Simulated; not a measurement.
## Hf (P6_3/mmc, 2 atoms in the cell): energy less the reference against volume, fitted and tested on a withheld row

System: Hf (P6_3/mmc, 2 atoms in the cell), 2 Hf in the cell. From the study “Phonons of Hf (P6_3/mmc, 2 atoms in the cell) against volume”.

Method: DFT LDA, scalar-relativistic, plane waves, PAW; PAW set soft_1. Settings shared by all rows: cutoff 420 eV, 15×15×8 k-mesh. Spin-orbit coupling is left out, which can matter for the heavy elements here. The PAW files were made for PBE; the program adapts parts of them to the functional of the run, but their partial waves stay those of PBE, an approximation that was not tested in this session. Only the zone centre was solved, so an instability at another wavevector cannot show here.

Each row is one cell with its response, relaxed at fixed volume as far as symmetry leaves anything free; energies are extrapolated to zero smearing, and E0 is that at rest; shape and atoms are relaxed in each cell where symmetry leaves them free; all runs use 15×15×8 k points and Methfessel-Paxton smearing of 0.2 eV.

The table, with one value held back:

| volume (Å³/atom) | energy less the reference (meV/atom) |
| --- | --- |
| 18.746 | 91.46 |
| 19.162 | 56.84 |
| 19.579 | 31.07 |
| 19.995 | 13.45 |
| 20.412 | 3.29 |
| 20.62 | 0.83 |
| 20.828 | 0.00 |
| 21.245 | 3.00 |
| 21.662 | 11.77 |
| 22.078 | ? |

**Question.** Choose a law, fit it, and give the withheld energy less the reference (volume = 22.078 Å³/atom).

**Law.** Energy against volume follows the Birch–Murnaghan form, which is a polynomial in the Eulerian strain: third order, a cubic in t = (V/20.62)^(−2/3) − 1. In symbols, E = c0 + c1 t + c2 t² + c3 t³, with energy less the reference in meV/atom.

**Fit.** Least squares on 9 rows gives c0 = 0.82948, c1 = 243.154, c2 = 17783 and c3 = -6386.83.

| volume (Å³/atom) | t | computed | fit | computed − fit |
| --- | --- | --- | --- | --- |
| 18.746 | 0.065582 | 91.46 | 91.458 | 0.002 |
| 19.162 | 0.050103 | 56.84 | 56.850 | -0.010 |
| 19.579 | 0.035139 | 31.07 | 31.054 | 0.016 |
| 19.995 | 0.020731 | 13.45 | 13.457 | -0.007 |
| 20.412 | 0.0067819 | 3.29 | 3.294 | -0.004 |
| 20.62 | 0 | 0.83 | 0.829 | 0.001 |
| 20.828 | -0.0066688 | 0.00 | 0.001 | -0.001 |
| 21.245 | -0.01971 | 3.00 | 2.994 | 0.006 |
| 21.662 | -0.032331 | 11.77 | 11.773 | -0.003 |

The slope vanishes at t = -0.006812, so the minimum lies at V = 20.62 × (1 + t)^(−3/2) = 20.83 Å³/atom. There B = V d²E/dV² = (4/9)(1 + t)² (d²E/dt²) / V = 121 GPa.

**Prediction.** At volume = 22.078 Å³/atom, t = -0.044525, so the law predicts 25.821 meV/atom. The computed value is 25.81 meV/atom, 0.011 below the prediction. The row lies beyond the fitted rows, so this is an extrapolation. The miss is 1.6 times the rms residual of the fit, 0.007.

Measured cost of this study's runs, whether or not they are used above (LDA, Hf, 2 atoms, k-mesh 15×15×8, cutoff 420 eV), all on 4 threads of Intel Xeon at 2.60GHz (Ice Lake), shared host:

| run | runs | wall time |
| --- | --- | --- |
| cell relaxation | 11 | 7.7 to 14 s each |
| DFPT phonons | 10 | 26 to 28 s each |

[Hosts, paths, dates, database ids (printed as entryN), source tags and the programs' standing remarks are cut or masked in the printed files.]
